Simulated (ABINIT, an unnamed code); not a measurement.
Planning a run of ABINIT 10.8.3 on ZrSe2 (P-3m1). The input:

```
acell 3*1.0 Angstrom
rprim 
  3.765999999623 0.000000000087 0.000000000000
  -1.882999999887 3.261451670282 0.000000000000
  0.000000000000 0.000000000000 6.150000000000
ntypat 2
znucl 40 34
natom 3
typat 1 2 2
xred 
  -0.000000000000 -0.000000000000 0.000000000000
  0.666666666667 0.333333333333 0.741954167904
  0.333333333333 0.666666666667 0.258045832096
pp_dirpath "pseudos"
pseudos "Zr.upf, Se.upf"
ecut 39
ngkpt 3 3 2
nshiftk 1
shiftk 0 0 0
kptopt 1
chksymbreak 0
irdden 1
istwfk *1
nband 176
prtvol 0
optdriver 6
gwr_task "HDIAGO"
paral_kgb 0
occopt 1
indata_prefix "in"
outdata_prefix "out"
tmpdata_prefix "tmp"
```

```sh
OMP_NUM_THREADS=1 mpirun -n 8 abinit run.abi > log
```

How long will it take on 8 MPI ranks of Arm Neoverse V2, shared host, and how much memory?

It took 1.9 min; on shared hardware allow 58 s to 3.8 min. Peak host memory was 14 GiB.

[Paths, hosts, dates, memory and timing lines, banners, echoed tables and standing remarks are left out of the program output.]

[Logs are printed without paths, hosts, clocks, repeated set-up lines and the standing remarks that a program may print on its own settings, such as how far it seeks lower states.]

[Runs of the session that timed out or met a known fault of the program may be left out.]

[Hosts, paths, dates, database ids (printed as entryN), source tags and the programs' standing remarks are cut or masked in the printed files.]

[G0W0 gaps are taken among the corrected bands and points alone; a level outside them can change the order at an edge.]

[Where the unnamed code stands beside ABINIT at settings called matched, ABINIT's density can come from a denser mesh and the files from another edition; pairs whose starting gaps differed by over 0.03 eV were left out, so agreement reads better than it is.]
